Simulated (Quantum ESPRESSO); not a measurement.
# Angle-resolved view of the (100) face of fcc Al (6-atom slab), part 4 of 8

Wanted: the bands by layer, the work function or ionisation potential, and valence spectra of the (100) face of fcc Al (6-atom slab).

What experiments report for this system:
- Work function, clean Al(100): 4.41 eV (quoted literature experimental value). Quoted in “Microstructure, Corrosion and Mechanical Properties of TiC Particles/Al-5Mg Composite Fillers for Tungsten Arc Welding of 5083 Aluminum Alloy”, 2019, pmc:6766326.
- Band energy, surface-state band bottom at Gamma-bar, energy below Fermi level: 2.76 eV (angle-resolved UPS (He I); sputtered and annealed clean single-crystal surface; Band bottom from a parabolic fit to the photoemission dispersion; Table II credits the experimental values to ref. 10). Quoted in “Theoretical analysis of the electronic structure of the stable and metastable c(2x2) phases of Na on Al(001): Comparison with angle-resolved ultra-violet photoemission spectra”, 1998, arxiv:cond-mat/9808012.

Quantum ESPRESSO 7.5; DFT, PBEsol, plane waves, ultrasoft GBRV pseudopotentials, scalar-relativistic.

So far, work function, upper face (eV): step 5 (planar potential and vacuum level) 4.33.

## Step 6: Projected DOS and spectra

projwfc.x splits the states by atom and shell, which the spectra need, since each shell has its own cross section.

projwfc.in reads:

```
&projwfc
  prefix = 'pes'
  outdir = './tmp'
  filpdos = 'pes'
  ngauss = 0
  degauss = 0.01102
  DeltaE = 0.05
  Emin = -28.18
  Emax = 13.82
/
```

Launch:

```
$ OMP_NUM_THREADS=1 mpirun -n 8 projwfc.x -in projwfc.in > projwfc.out
```

The program printed:

```text
[banner, memory and clock lines left out]
Program PROJWFC v.7.5 starts

          URL

     ./tmp/pes.save/

     IMPORTANT: XC functional enforced from input :
     Exchange-correlation= PBESOL
                           (   1   4  10   8   0   0   0)
     Any further DFT definition will be discarded
     Please, verify this is what you really want

     negative rho (up, down):  1.386E-04 0.000E+00

     Gaussian broadening (read from input): ngauss,degauss=   0    0.011020

     Calling projwave ....
     one sub-group per band group will be used

     linear algebra parallelized on   4 procs

  Problem Sizes
  natomwfc =           24
  nx       =           12
  nbnd     =           17
  nkstot   =           55
  npwx     =          728
  nkb      =           54

     Atomic states used for projection
     (read from pseudopotential files):

     state #   1: atom   1 (Al ), wfc  1 (l=0 m= 1)
     state #   2: atom   1 (Al ), wfc  2 (l=1 m= 1)
     state #   3: atom   1 (Al ), wfc  2 (l=1 m= 2)
     state #   4: atom   1 (Al ), wfc  2 (l=1 m= 3)
     state #   5: atom   2 (Al ), wfc  1 (l=0 m= 1)
     state #   6: atom   2 (Al ), wfc  2 (l=1 m= 1)
     state #   7: atom   2 (Al ), wfc  2 (l=1 m= 2)
     state #   8: atom   2 (Al ), wfc  2 (l=1 m= 3)
     state #   9: atom   3 (Al ), wfc  1 (l=0 m= 1)
     state #  10: atom   3 (Al ), wfc  2 (l=1 m= 1)
     state #  11: atom   3 (Al ), wfc  2 (l=1 m= 2)
     state #  12: atom   3 (Al ), wfc  2 (l=1 m= 3)
     state #  13: atom   4 (Al ), wfc  1 (l=0 m= 1)
     state #  14: atom   4 (Al ), wfc  2 (l=1 m= 1)
     state #  15: atom   4 (Al ), wfc  2 (l=1 m= 2)
     state #  16: atom   4 (Al ), wfc  2 (l=1 m= 3)
     state #  17: atom   5 (Al ), wfc  1 (l=0 m= 1)
     state #  18: atom   5 (Al ), wfc  2 (l=1 m= 1)
     state #  19: atom   5 (Al ), wfc  2 (l=1 m= 2)
     state #  20: atom   5 (Al ), wfc  2 (l=1 m= 3)
     state #  21: atom   6 (Al ), wfc  1 (l=0 m= 1)
     state #  22: atom   6 (Al ), wfc  2 (l=1 m= 1)
     state #  23: atom   6 (Al ), wfc  2 (l=1 m= 2)
     state #  24: atom   6 (Al ), wfc  2 (l=1 m= 3)

 k =   0.0000000000  0.0000000000  0.0000000000
==== e(   1) =    -9.11520 eV ====
     psi = 0.242*[#   9]+0.242*[#  13]+0.154*[#   5]+0.154*[#  17]+0.049*[#   1]
          +0.049*[#  21]+0.027*[#   2]+0.027*[#  22]+0.022*[#   6]+0.022*[#  18]
          +0.003*[#  10]+0.003*[#  14]
    |psi|^2 = 0.994
==== e(   2) =    -8.44593 eV ====
     psi = 0.181*[#   5]+0.181*[#  17]+0.131*[#  10]+0.131*[#  14]+0.103*[#   1]
          +0.103*[#  21]+0.040*[#   9]+0.040*[#  13]+0.037*[#   2]+0.037*[#  22]
          +0.004*[#   6]+0.004*[#  18]
    |psi|^2 = 0.994
==== e(   3) =    -7.30932 eV ====
     psi = 0.152*[#   6]+0.152*[#  18]+0.138*[#   1]+0.138*[#  21]+0.090*[#  10]
          +0.090*[#  14]+0.054*[#   9]+0.054*[#  13]+0.051*[#   5]+0.051*[#  17]
          +0.012*[#   2]+0.012*[#  22]
    |psi|^2 = 0.994
==== e(   4) =    -5.88040 eV ====
     psi = 0.229*[#   6]+0.229*[#  18]+0.152*[#   1]+0.152*[#  21]+0.059*[#   9]
          +0.059*[#  13]+0.054*[#  10]+0.054*[#  14]+0.002*[#   2]+0.002*[#   5]
          +0.002*[#  17]+0.002*[#  22]
    |psi|^2 = 0.995
==== e(   5) =    -4.04662 eV ====
     psi = 0.177*[#  10]+0.177*[#  14]+0.144*[#   1]+0.144*[#  21]+0.055*[#   5]
          +0.055*[#  17]+0.054*[#   6]+0.054*[#  18]+0.050*[#   2]+0.050*[#  22]
          +0.014*[#   9]+0.014*[#  13]
    |psi|^2 = 0.990
==== e(   6) =    -1.86215 eV ====
     psi = 0.198*[#   2]+0.198*[#  22]+0.119*[#   1]+0.119*[#  21]+0.080*[#   9]
          +0.080*[#  13]+0.054*[#   5]+0.054*[#  17]+0.024*[#   6]+0.024*[#  18]
          +0.006*[#  10]+0.006*[#  14]
    |psi|^2 = 0.964
==== e(   7) =    -0.33976 eV ====
     psi = 0.244*[#   2]+0.244*[#  22]+0.111*[#  10]+0.111*[#  14]+0.085*[#   6]
          +0.085*[#  18]+0.049*[#   1]+0.049*[#  21]+0.001*[#   9]+0.001*[#  13]

    |psi|^2 = 0.982
==== e(   8) =     2.51267 eV ====
     psi = 0.185*[#   2]+0.185*[#  22]+0.114*[#   9]+0.114*[#  13]+0.104*[#   5]
          +0.104*[#  17]+0.009*[#   6]+0.009*[#  18]+0.009*[#  10]+0.009*[#  14]
          +0.002*[#   1]+0.002*[#  21]
    |psi|^2 = 0.847
==== e(   9) =     4.52870 eV ====
     psi = 0.129*[#   2]+0.129*[#  22]+0.127*[#   5]+0.127*[#  17]+0.034*[#   1]
          +0.034*[#  21]+0.024*[#   6]+0.023*[#  10]+0.023*[#  14]+0.024*[#  18]
          +0.003*[#   9]+0.003*[#  13]
    |psi|^2 = 0.681
==== e(  10) =     5.85963 eV ====
     psi = 0.046*[#   6]+0.046*[#  18]+0.036*[#   9]+0.036*[#  13]+0.033*[#   2]
          +0.033*[#  22]+0.024*[#   1]+0.024*[#  21]+0.006*[#   5]+0.006*[#  17]

    |psi|^2 = 0.292
==== e(  11) =     6.11679 eV ====
     psi = 0.014*[#   5]+0.014*[#  17]+0.007*[#  10]+0.007*[#  14]+0.005*[#   9]
          +0.005*[#  13]+0.003*[#   2]+0.003*[#  22]
    |psi|^2 = 0.058
==== e(  12) =     7.29520 eV ====

    |psi|^2 = 0.000
==== e(  13) =     7.49316 eV ====
     psi = 0.146*[#  11]+0.146*[#  12]+0.146*[#  15]+0.146*[#  16]+0.086*[#   7]
          +0.086*[#   8]+0.086*[#  19]+0.086*[#  20]+0.015*[#   3]+0.015*[#   4]
          +0.015*[#  23]+0.015*[#  24]
    |psi|^2 = 0.988
==== e(  14) =     7.49317 eV ====
     psi = 0.146*[#  11]+0.146*[#  12]+0.146*[#  15]+0.146*[#  16]+0.086*[#   7]
          +0.086*[#   8]+0.086*[#  19]+0.086*[#  20]+0.015*[#   3]+0.015*[#   4]
          +0.015*[#  23]+0.015*[#  24]
    |psi|^2 = 0.988
==== e(  15) =     7.82500 eV ====
     psi = 0.018*[#   9]+0.018*[#  13]+0.012*[#  10]+0.012*[#  14]+0.008*[#   5]
          +0.008*[#  17]+0.007*[#   6]+0.007*[#  18]+0.002*[#   2]+0.002*[#  22]
          +0.002*[#   1]+0.002*[#  21]
    |psi|^2 = 0.096
==== e(  16) =     7.91401 eV ====
     psi = 0.029*[#   6]+0.028*[#   9]+0.028*[#  13]+0.029*[#  18]+0.015*[#   1]
          +0.015*[#  21]+0.014*[#   2]+0.014*[#  22]+0.010*[#   5]+0.010*[#  17]
          +0.004*[#  10]+0.004*[#  14]
    |psi|^2 = 0.199
[...]
psi = 0.152*[#   7]+0.152*[#   8]+0.152*[#  19]+0.152*[#  20]+0.054*[#   3]
          +0.054*[#   4]+0.054*[#  23]+0.054*[#  24]+0.037*[#  11]+0.037*[#  12]
          +0.037*[#  15]+0.037*[#  16]
[...]
k =   0.0000000000  0.0555555556  0.0000000000
[...]
+0.045*[#  21]+0.026*[#   2]+0.026*[#  22]+0.022*[#   6]+0.022*[#  18]
[...]
+0.002*[#   3]+0.002*[#   4]+0.002*[#  23]+0.002*[#  24]
[...]
+0.001*[#  11]+0.001*[#  12]+0.001*[#  15]+0.001*[#  16]
[...]
+0.001*[#  11]+0.001*[#  12]+0.001*[#  15]+0.001*[#  16]
[...]
+0.001*[#  22]
[...]
+0.003*[#  24]
[...]
+0.001*[#   9]+0.001*[#  13]+0.001*[#  23]+0.001*[#  24]
[...]
+0.003*[#  13]
[...]
+0.006*[#   8]+0.006*[#  19]+0.006*[#  20]
[...]
+0.001*[#   1]+0.001*[#  21]
[...]
+0.001*[#  24]
[...]
+0.004*[#  21]+0.003*[#   9]+0.003*[#  13]
[...]
+0.015*[#  23]+0.015*[#  24]
[...]
+0.003*[#  13]+0.002*[#   5]+0.002*[#  17]
[...]
+0.002*[#  21]+0.002*[#  22]
[...]
k =   0.0000000000  0.1111111111  0.0000000000
[...]
+0.005*[#  23]+0.005*[#  24]+0.002*[#  10]+0.002*[#  14]
[...]
+0.004*[#  15]+0.004*[#  16]+0.003*[#   6]+0.003*[#  18]
[...]
+0.004*[#   7]+0.004*[#   8]+0.004*[#  19]+0.004*[#  20]
[...]
+0.002*[#   7]+0.002*[#   8]+0.002*[#  19]+0.002*[#  20]
[...]
+0.004*[#  15]+0.004*[#  16]+0.001*[#   9]+0.001*[#  13]
[...]
+0.004*[#  10]+0.004*[#  14]+0.003*[#   6]+0.003*[#  18]
[...]
+0.018*[#  22]+0.002*[#   9]+0.002*[#  13]
[...]
+0.005*[#  13]+0.003*[#   2]+0.003*[#  22]
[...]
+0.001*[#  21]
[...]
k =   0.0000000000  0.1666666667  0.0000000000
[...]
+0.008*[#  23]+0.008*[#  24]+0.002*[#  10]+0.002*[#  14]
[...]
+0.007*[#  15]+0.007*[#  16]+0.002*[#   6]+0.002*[#  18]
[...]
+0.008*[#   7]+0.008*[#   8]+0.008*[#  19]+0.008*[#  20]
[...]
+0.007*[#  16]+0.003*[#   5]+0.003*[#  17]
[...]
+0.001*[#  11]+0.001*[#  12]+0.001*[#  15]+0.001*[#  16]
[...]
+0.005*[#  10]+0.005*[#  14]+0.005*[#  19]+0.005*[#  20]
[...]
+0.006*[#  23]+0.006*[#  24]+0.001*[#   5]+0.001*[#  17]
[...]
+0.031*[#  13]+0.027*[#   5]+0.027*[#  17]
[...]
+0.006*[#  20]
[...]
+0.001*[#   8]+0.001*[#  19]+0.001*[#  20]
[...]
k =   0.0000000000  0.2222222222  0.0000000000
[...]
+0.012*[#  16]+0.003*[#   5]+0.003*[#  17]
[...]
+0.022*[#  21]+0.017*[#   9]+0.017*[#  13]
[...]
+0.005*[#  14]+0.003*[#   6]+0.003*[#  18]
[...]
k =   0.0000000000  0.2777777778  0.0000000000
[...]
+0.016*[#  16]+0.004*[#   5]+0.004*[#  17]
[...]
+0.007*[#  20]+0.002*[#  10]+0.002*[#  14]
[...]
+0.002*[#   8]+0.002*[#  19]+0.002*[#  20]
[...]
+0.002*[#  24]+0.001*[#   6]+0.001*[#  18]
[...]
k =   0.0000000000  0.3333333333  0.0000000000
[...]
k =   0.0000000000  0.3888888889  0.0000000000
[...]
+0.001*[#  17]
[...]
+0.008*[#  18]
[...]
k =   0.0000000000  0.4444444444  0.0000000000
[...]
k =   0.0000000000 -0.5000000000  0.0000000000
[...]
k =   0.0555555556  0.0555555556  0.0000000000
[...]
+0.003*[#  13]
[...]
+0.001*[#  24]
[...]
k =   0.0555555556  0.1111111111  0.0000000000
[...]
k =   0.0555555556  0.1666666667  0.0000000000
[...]
+0.002*[#   4]+0.002*[#  23]+0.002*[#  24]
[...]
+0.013*[#  24]+0.003*[#   6]+0.003*[#  18]
[...]
k =   0.0555555556  0.2222222222  0.0000000000
[...]
+0.012*[#  16]+0.003*[#   5]+0.003*[#  17]
[...]
+0.021*[#  21]+0.017*[#   9]+0.017*[#  13]
[...]
+0.002*[#   4]+0.002*[#  23]+0.002*[#  24]
[...]
k =   0.0555555556  0.2777777778  0.0000000000
[...]
+0.017*[#  16]+0.004*[#   5]+0.004*[#  17]
[...]
+0.010*[#  20]+0.002*[#  10]+0.002*[#  14]
[...]
psi = 0
[... cut ...]
 10]
[...]
+0.017*[#  20]+0.005*[#   1]+0.005*[#  21]
[...]
k =   0.2777777778  0.3333333333  0.0000000000
[...]
+0.006*[#   2]+0.006*[#  22]
[...]
k =   0.2777777778  0.3888888889  0.0000000000
[...]
+0.005*[#   6]+0.005*[#  18]
[...]
+0.016*[#   2]+0.016*[#  22]
[...]
+0.002*[#  19]+0.002*[#  20]
[...]
+0.004*[#  19]+0.004*[#  20]
[...]
+0.004*[#  11]+0.004*[#  12]+0.004*[#  15]+0.004*[#  16]
[...]
+0.007*[#   9]+0.007*[#  13]+0.005*[#   1]+0.005*[#  21]
[...]
+0.002*[#   2]+0.002*[#  22]+0.002*[#   9]+0.002*[#  13]
[...]
+0.020*[#   5]+0.020*[#  17]+0.007*[#   2]+0.007*[#  22]
[...]
+0.005*[#   5]+0.005*[#  17]+0.003*[#   1]+0.003*[#  21]
    |psi|^2 = 0.912
==== e(  17) =     5.93187 eV ====
     psi = 0.083*[#   1]+0.083*[#  21]+0.076*[#  11]+0.076*[#  12]+0.076*[#  15]
[...]
+0.007*[#  19]+0.007*[#  20]+0.002*[#   2]+0.002*[#  22]
    |psi|^2 = 0.816

 k =   0.2777777778  0.4444444444  0.0000000000
==== e(   1) =    -4.24273 eV ====
     psi = 0.098*[#  11]+0.098*[#  12]+0.098*[#  15]+0.098*[#  16]+0.086*[#   9]
[...]
+0.004*[#   6]+0.004*[#  18]
    |psi|^2 = 0.994
==== e(   2) =    -3.59304 eV ====
     psi = 0.095*[#   7]+0.095*[#   8]+0.095*[#  19]+0.095*[#  20]+0.089*[#   5]
[...]
+0.014*[#   2]+0.014*[#  22]
    |psi|^2 = 0.994
==== e(   3) =    -2.49116 eV ====
     psi = 0.078*[#   1]+0.078*[#  21]+0.060*[#   3]+0.060*[#   4]+0.060*[#  23]
[...]
+0.023*[#   5]+0.023*[#  17]+0.010*[#   2]+0.010*[#  22]
    |psi|^2 = 0.993
==== e(   4) =    -2.33389 eV ====
     psi = 0.107*[#  11]+0.107*[#  12]+0.107*[#  15]+0.107*[#  16]+0.071*[#   9]
[...]
+0.049*[#   5]+0.049*[#  17]+0.011*[#   3]+0.011*[#   4]+0.011*[#  23]
          +0.011*[#  24]+0.010*[#   1]+0.010*[#  21]+0.004*[#   6]+0.004*[#  18]
          +0.003*[#   2]+0.003*[#  22]
    |psi|^2 = 0.991
==== e(   5) =    -1.68133 eV ====
     psi = 0.098*[#   7]+0.098*[#   8]+0.098*[#  19]+0.098*[#  20]+0.095*[#   5]
          +0.095*[#  17]+0.046*[#   3]+0.046*[#   4]+0.046*[#  23]+0.046*[#  24]
          +0.026*[#   9]+0.026*[#  13]+0.022*[#  11]+0.022*[#  12]+0.022*[#  15]
          +0.022*[#  16]+0.021*[#   1]+0.021*[#  21]+0.013*[#  10]+0.013*[#  14]
          +0.006*[#   2]+0.006*[#  22]+0.001*[#   6]+0.001*[#  18]
    |psi|^2 = 0.987
==== e(   6) =    -1.09987 eV ====
     psi = 0.092*[#   6]+0.092*[#  18]+0.078*[#   3]+0.078*[#   4]+0.078*[#  23]
          +0.078*[#  24]+0.075*[#   1]+0.075*[#  21]+0.050*[#   9]+0.050*[#  13]
          +0.042*[#  11]+0.042*[#  12]+0.042*[#  15]+0.042*[#  16]+0.031*[#  10]
          +0.031*[#  14]+0.004*[#   7]+0.004*[#   8]+0.004*[#  19]+0.004*[#  20]

    |psi|^2 = 0.990
==== e(   7) =    -0.58674 eV ====
     psi = 0.080*[#   1]+0.080*[#  21]+0.066*[#   3]+0.066*[#   4]+0.066*[#  23]
          +0.066*[#  24]+0.058*[#   9]+0.058*[#  1
```

The job ended after 1 s (8 MPI ranks of Arm Neoverse V2, shared host; 7.4 s of CPU time).

This step gave:

| Item | Value |
| --- | --- |
| share of occupied states in no projected shell | 0.0146 of the occupied states in the window |
| DOS at the Fermi level | 2.447 states/eV/cell |

The DOS has structure finer than the step of the table below, so its rows give means over 0.5 eV, whole bins alone (the curve runs from -11.4 to 1.64 eV). Peaks (eV: height): total -8.16: 1.38, -6.26: 1.86, -5.56: 2.23, -3.16: 2.62, -2.36: 2.96, -1.26: 2.89, 1.04: 3.29; Al 3p -5.56: 1.45, -3.06: 1.74, -2.36: 1.98, -1.26: 2.00, -0.16: 1.92, 0.44: 2.02, 1.04: 2.16; Al 3s -5.56: 0.768, -4.86: 0.664, -3.16: 0.886, -2.36: 0.932, -1.26: 0.821, 0.14: 0.806, 1.04: 0.887.

DOS against E, zero at the Fermi level; means over each step; values in states/eV/cell:

```
E (eV)  total   Al 3p  Al 3s
 -11.0  0.132  0.0271  0.103
 -10.5  0.388   0.141  0.245
 -10.0  0.671   0.316  0.351
  -9.5  0.723   0.399  0.320
  -9.0  0.975   0.571  0.399
  -8.5  0.993   0.609  0.379
  -8.0   1.10   0.697  0.395
  -7.5   1.44   0.915  0.514
  -7.0   1.39   0.897  0.483
  -6.5   1.51   0.983  0.517
  -6.0   1.36   0.893  0.463
  -5.5   1.95    1.27  0.668
  -5.0   1.73    1.14  0.582
  -4.5   1.84    1.21  0.620
  -4.0   1.84    1.24  0.582
  -3.5   2.11    1.34  0.731
  -3.0   2.31    1.54  0.734
  -2.5   2.40    1.61  0.756
  -2.0   2.31    1.67  0.602
  -1.5   2.48    1.73  0.691
  -1.0   2.69    1.85  0.753
  -0.5   2.37    1.69  0.601
   0.0   2.55    1.74  0.702
   0.5   2.69    1.85  0.705
   1.0   2.93    1.92  0.799
```

Sums over each group's atoms; a table of it gives point samples, which can step over narrow peaks. The DOS of the group by E, zero at the Fermi level; 7 of 10 lines; values in states/eV:

```
E (eV)  other layers: Al 3p  layer 3: Al 3p  middle: Al 3p  other layers: Al 3s  layer 2: Al 3p  layer 1: Al 3p  layer 1: Al 3s
   -11              0.00818         0.00327        0.00327               0.0223         0.00445         0.00373         0.00519
   -10               0.0797          0.0849         0.0849                0.119          0.0470          0.0327          0.0356
    -9                0.172           0.117          0.117                0.139           0.121          0.0515          0.0594
    -8                0.211           0.131          0.131                0.127           0.139          0.0724          0.0535
    -7                0.297           0.153          0.153                0.159           0.198          0.0987          0.0951
    -6                0.266           0.147          0.147                0.144           0.168          0.0978          0.0841
    -5                0.356           0.222          0.222                0.215           0.205           0.151           0.132
    -4                0.380           0.235          0.235                0.194           0.216           0.164           0.109
    -3                0.508           0.290          0.290                0.258           0.249           0.259           0.154
    -2                0.593           0.243          0.243                0.209           0.265           0.327           0.128
    -1                0.681           0.250          0.250                0.233           0.272           0.409           0.137
     0                0.581           0.276          0.276                0.232           0.203           0.379           0.114
     1                0.689           0.310          0.310                0.278           0.263           0.426           0.111
```

This run's widths, added to any smearing of the DOS itself: Gaussian 0.3 eV, Lorentzian 0.1 eV plus 0.05 an eV of depth. Table of intensity by binding energy, zero at the Fermi level; values in % of the maximum within 13 eV:

```
binding energy (eV)  21.2 eV  60 eV  600 eV  1486.7 eV  9251.7 eV
                 -1     2.17   2.07    2.19       2.22       2.23
                  0     43.7   44.4    43.7       42.9       42.2
                  1     97.3   98.6    97.3       97.2       97.4
                  2     87.9   87.5    87.4       85.9       83.9
                  3     87.9   79.2    89.3       92.3       94.1
                  4     71.6   61.4    73.4       76.9       79.0
                  5     69.0   57.6    71.0       74.8       77.0
                  6     57.8   46.9    59.9       63.7       66.2
                  7     52.8   41.5    55.0       59.2       62.1
                  8     41.8   31.1    44.2       48.7       52.1
                  9     34.7   24.0    37.4       42.6       46.8
                 10     24.1   14.7    26.8       32.4       37.4
                 11     8.74   4.78    10.0       12.9       15.5
```

Maxima picked by a test of local sharpness, so broad peaks and shoulders can be missing; peaks within 0.45 eV of a curve's cut are left out. Valence peaks, by row:

```
photon energy (eV)  binding energy (eV)  height (% of the maximum within 13 eV)  main shell  its share (%)
              21.2                5.535                                   70.01       Al 3s          68.88
              21.2                4.635                                   71.51       Al 3s          67.28
              21.2                3.185                                   90.64       Al 3s          65.95
              21.2                2.385                                   96.99       Al 3s          63.76
              21.2                1.185                                     100       Al 3s          58.17
                60                5.535                                   57.18       Al 3s          53.07
                60                4.485                                   60.19       Al 3p          51.48
                60                3.135                                   81.14       Al 3p           53.9
                60                2.335                                   91.16       Al 3p          56.74
                60                1.185                                     100       Al 3p          64.52
               600                5.535                                   72.21       Al 3s          72.42
               600                4.635                                   73.59       Al 3s          71.29
               600                3.185                                   92.22       Al 3s          70.32
               600                2.385                                   97.46       Al 3s          68.24
               600                1.185                                     100       Al 3s          63.82
              1487                6.285                                    63.1       Al 3s          85.28
              1487                5.535                                   76.54       Al 3s          85.53
              1487                4.635                                   77.72       Al 3s          85.09
              1487                3.185                                   95.97       Al 3s          84.68
              1487                2.385                                   98.85       Al 3s          83.33
              1487                1.185                                     100       Al 3s          81.16
              9252                6.335                                    65.9       Al 3s          97.31
              9252                5.535                                   79.08       Al 3s          97.32
              9252                4.635                                    80.3       Al 3s          97.26
              9252                3.185                                   98.36       Al 3s          97.21
              9252                2.385                                   99.08       Al 3s          96.91
              9252                1.185                                     100       Al 3s          96.56
```

(Part 4 of 8 ends here.)

[Logs are printed without paths, hosts, clocks, repeated set-up lines and the standing remarks that a program may print on its own settings, such as how far it seeks lower states.]

[Hosts, paths, dates, database ids (printed as entryN), source tags and the programs' standing remarks are cut or masked in the printed files.]

[Maps of the electrostatic potential energy from the unnamed code leave out the sawtooth potential of an applied field or a dipole correction, so their vacuum need not be flat; work functions include it.]
